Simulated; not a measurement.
# Magnetic state of GdSi from several starts, part 2 of 2

Wanted: the moments of GdSi and the energy of each order that was tried.

Plane-wave spin-polarised DFT; first run at LDA with U = 6 eV on Gd f; each input names its own settings.

So far, largest site moment (μB): step 2 (run 1 (ferro ++++)) 7.12; step 3 (order 2, typed as antiferro +−−+) 7.09; step 4 (run 3 (antiferro q=(0,1/2,1/2) +−+−+−+−)) 7.10.

In doubt: warnings of the run leave room for a lower electronic state (step 5), so energies may not be the lowest and differences between runs may mislead; couplings from runs with rigid moments are approximate, which bears on exchange couplings and what follows from them.

### Step 5. Run 4 (antiferro +−+−)

Level of this step: LDA with U = 6 eV on Gd f; plane-wave spin-polarised DFT, collinear, default PAW files, self-consistent single point.

The density is converged from the given moments; the state reached depends on that start.

input.yaml

```yaml
crystal:
  lattice:
    - [7.973, 0.0, 0.0]
    - [0.0, 3.858, 0.0]
    - [0.0, 0.0, 5.753]
  atoms:
    - { symbol: Gd, position: [0.1791, 0.25, 0.3857], spin: 7.0 }
    - { symbol: Gd, position: [0.3209, 0.75, 0.8857], spin: -7.0 }
    - { symbol: Gd, position: [0.6791, 0.25, 0.1143], spin: 7.0 }
    - { symbol: Gd, position: [0.8209, 0.75, 0.6143], spin: -7.0 }
    - { symbol: Si, position: [0.5371, 0.25, 0.6269] }
    - { symbol: Si, position: [0.9629, 0.75, 0.1269] }
    - { symbol: Si, position: [0.0371, 0.25, 0.8731] }
    - { symbol: Si, position: [0.4629, 0.75, 0.3731] }
magnetization:
  spin_polarized: true
kpoints:
  mp_grid: { grid: [6, 12, 8] }
hamiltonian:
  xc: lda
  hubbard:
    sites: [{ species: Gd, l: f, u_eff: 6.0 }]
    projectors: ortho-atomic
scf:
  occupations: { method: fermi_dirac, width: 0.15 }
checkpoint:
  write: ground.run
  compress: false
  write_wavefunctions: false
  write_every: 100000
```

Command:

```
$ dft run input.yaml --threads 4 --pin off --max-ram 8192MiB --backend cpu --events-out ev --progress --plain --runs-dir out
```

Numbers of over 12 decimals in the logs are rounded to 6 here.

The log of the run:

```text
[...]
Crystal: 8 atoms, lattice volume = 176.961 Å³
Basis set: ecut = 420 eV, 3501 PW (Γ)
Bands: 71, of which v1, the nominal top of the filled ones, is band 44 counted from 1 (43 counted from 0)
Symmetry: 4 space group operations
[...]
k-points: 140 of 576 (time reversal used)
[...]
Per-site moments (μB) at R_I (Å): [(7.084662, 1.226886), (-7.084662, 1.226886), (7.084662, 1.226886), (-7.084662, 1.226886), (0.00553041, 1.027361), (-0.00553041, 1.027361), (0.00553041, 1.027361), (-0.00553041, 1.027361)]
Free energy (F): -38948.223508 eV
[...]
Internal energy: -38947.879375 eV  (E = F + TS)
E sigma→0 (E₀):  -38948.051442 eV
Entropy (-TS):   -0.344133 eV (-43.017 meV/atom)
Fermi energy:    12.139904 eV
[...]
Occupation matrices written to <dir>
[key lines of the parts left out:]
SCF converged after 14 iterations (7 of them in the search for the orbital order of the open f shells)
Magnetization: 0.0000 μB (44.0000 up, 44.0000 down)
```

Wall time 5.3 min (4 threads of Arm Neoverse V1, shared host); peak memory 3.2 GiB; 21 min of CPU time.

The run ends antiferromagnetic, with moments up to 7.08 μB, 5.66 meV an atom above the first run in free energy.

### Step 6. Order 5, typed as antiferro q=(0,1/2,0) +−+−+−+−

This order needs a doubled cell of 16 atoms.

input.yaml, the sections that differ from step 5:

```yaml
crystal:
  lattice:
    - [7.973, 0.0, 0.0]
    - [0.0, 7.716, 0.0]
    - [0.0, 0.0, 5.753]
  atoms:
    - { symbol: Gd, position: [0.1791, 0.125, 0.3857], spin: 7.0 }
    - { symbol: Gd, position: [0.1791, 0.625, 0.3857], spin: -7.0 }
    - { symbol: Gd, position: [0.3209, 0.375, 0.8857], spin: 7.0 }
    - { symbol: Gd, position: [0.3209, 0.875, 0.8857], spin: -7.0 }
    - { symbol: Gd, position: [0.6791, 0.125, 0.1143], spin: 7.0 }
    - { symbol: Gd, position: [0.6791, 0.625, 0.1143], spin: -7.0 }
    - { symbol: Gd, position: [0.8209, 0.375, 0.6143], spin: 7.0 }
    - { symbol: Gd, position: [0.8209, 0.875, 0.6143], spin: -7.0 }
    - { symbol: Si, position: [0.5371, 0.125, 0.6269] }
    - { symbol: Si, position: [0.5371, 0.625, 0.6269] }
    - { symbol: Si, position: [0.9629, 0.375, 0.1269] }
    - { symbol: Si, position: [0.9629, 0.875, 0.1269] }
    - { symbol: Si, position: [0.0371, 0.125, 0.8731] }
    - { symbol: Si, position: [0.0371, 0.625, 0.8731] }
    - { symbol: Si, position: [0.4629, 0.375, 0.3731] }
    - { symbol: Si, position: [0.4629, 0.875, 0.3731] }
kpoints:
  mp_grid: { grid: [6, 6, 8] }
# magnetization, hamiltonian, scf, checkpoint: as in step 5
```

The log of the run:

```text
band count auto-derived: 143 (N_el = 176.0; filled up to band 88; 140 by the electrons, moments and atoms)
Engine: dft, aarch64-unknown-linux-gnu
Pseudopotentials: kind: paw
Pseudopotential: Gd, paw, valence charge 18, recommended cutoff 420 eV (normal), Gd.paw
Pseudopotential: Si, paw, valence charge 4, recommended cutoff 420 eV (normal), Si.paw
Functional definition: SPW92
  exchange = slater_x
  correlation = pw_c
Crystal: 16 atoms, lattice volume = 353.923 Å³
Basis set: ecut = 420 eV, 6929 PW (Γ)
[...]
SCF iter   2: F=—  HF=-77894.294816 eV  |F-HF|=—  |Δ(HF+E_count)|=    1.62e0  Δρ=2.80e-2 (↑2.80e-2 ↓2.80e-2)  dr2=2.86e0  dr2_m=1.75e0  M=-0.000 μB ∫|m|=57.751 μB  β_m=0.51  ethr=2.72e-3  ⟨swp⟩=2.0  Hψ=39151  notcnv=0
SCF iter   3: F=—  HF=-77896.616130 eV  |F-HF|=—  |Δ(HF+E_count)|=    2.32e0  Δρ=3.88e-3 (↑3.88e-3 ↓3.88e-3)  dr2=2.14e-1  dr2_m=1.86e-3  M=-0.000 μB ∫|m|=58.481 μB  β_m=0.53  ethr=1.63e-3  ⟨swp⟩=3.0  Hψ=56541  notcnv=0
SCF iter   4: F=—  HF=-77896.478367 eV  |F-HF|=—  |Δ(HF+E_count)|=   1.38e-1  Δρ=1.85e-3 (↑1.85e-3 ↓1.85e-3)  dr2=1.80e-2  dr2_m=7.02e-3  M=0.000 μB ∫|m|=58.572 μB  β_m=0.77  ethr=1.22e-4  ⟨swp⟩=3.0  Hψ=68219  notcnv=0
```

Wall time 6.5 min (4 threads); peak memory 6.1 GiB.

Residual by cycle:

cycle, log10 residual and a bar from the least value:
```
        1        0.7 ##############################
        2        0.5 ###########################
        3       -0.7 #############
        4       -1.7
```

The run was cut off at its time limit.

After 4 cycles the residual stands at 0.018.

### Step 7. Energies of the orders

Lowest of the starts tried; no proof of the ground state. Ranking, by row:

| typed order | final state | order kept | energy over the lowest (meV an atom) | energy (meV a magnetic atom) | largest moment (μB) | net moment (μB a cell) | atoms |
| --- | --- | --- | --- | --- | --- | --- | --- |
| ferro ++++ | ferromagnetic | yes | 0 | 0 | 7.118 | 29.27 | 8 |
| antiferro q=(0,1/2,1/2) +-+-+-+- | antiferromagnetic | yes | 3.175 | 6.349 | 7.1 | 0 | 16 |
| antiferro +--+ | antiferromagnetic | yes | 4.206 | 8.413 | 7.094 | 0 | 8 |
| antiferro +-+- | antiferromagnetic | yes | 5.665 | 11.33 | 7.085 | 0 | 8 |

### Step 8. Against a Heisenberg model

Couplings from a run on the lowest state (rigid moments), the nearest shells, then any above a tenth of the largest J:

| pair | distance (Å) | mean J (meV) | range within the shell (meV) |
| --- | --- | --- | --- |
| Gd–Gd | 3.64 | 1.45 | 0 |
| Gd–Gd | 3.69 | 1.98 | 0 |
| Gd–Gd | 3.86 | -0.456 | 0 |
| Gd–Gd | 4.28 | -0.463 | 0 |
| Gd–Gd | 5.62 | -0.127 | 0.15 |
| Gd–Gd | 5.75 | 0.110 | 0 |
| Gd–Gd | 5.76 | 0.157 | 0 |
| Gd–Gd | 5.78 | 0.175 | 0 |
| Gd–Gd | 7.83 | -0.207 | 0.035 |
| Gd–Gd | 7.86 | -0.206 | 0 |

With E = −Σ J e·e over ordered pairs, summed pair by pair out to 9.83 Å, the orders cost (meV a magnetic atom):

| typed order | self-consistent | from the couplings |
| --- | --- | --- |
| ferro ++++ | 0.0 | 0.0 |
| antiferro q=(0,1/2,1/2) +-+-+-+- | 6.3 | 8.7 |
| antiferro +--+ | 8.4 | 10.8 |
| antiferro +-+- | 11.3 | 15.6 |

### Step 9. Summary of results

```json
{
  "lowest state found": "ferromagnetic (typed ferro ++++)",
  "largest site moment in that state": "7.12 μB",
  "net moment a cell in that state": "29.3 μB",
  "next state": "antiferromagnetic, 6.35 meV a magnetic atom higher"
}
```

**Reading.** Of the runs that finished, the ferromagnetic state from the start «ferro ++++» lies lowest, with moments up to 7.12 μB, 6.3 meV a magnetic atom below the next, an antiferromagnetic state. The moments on Gd change by no more than 1 % between the orders, so they keep their size. The couplings rank the orders as the self-consistent runs do; the largest miss is 4.27 meV, on an order at 11.3 meV. Not in the ranking, since the run did not finish: «antiferro q=(0,1/2,0) +−+−+−+−».

To bear in mind: The k meshes of the cells are not all equivalent, which blurs small differences. Only free energies at a smearing of 0.15 eV are compared; with states at the Fermi level the differences shift at zero width. Only 4 distinct collinear end states were compared; further patterns, canted and longer-period orders are not in the ranking. The cell is a database entry; whether it is the phase that this substance takes at low temperature was not checked, so the results belong to this structure alone. The 4f shell is half filled, so it carries no orbital moment to first order.

[Logs and program files are shortened in this print: banners, set-up blocks, solver, clock and traceback lines can be left out without a mark of their own.]

[Logs are printed without paths, hosts, clocks, repeated set-up lines and the standing remarks that a program may print on its own settings, such as how far it seeks lower states.]

[Hosts, paths, dates, database ids (printed as entryN), source tags and the programs' standing remarks are cut or masked in the printed files.]

[Where a cell is said to come from a database of computed structures, the database is the Materials Project.]
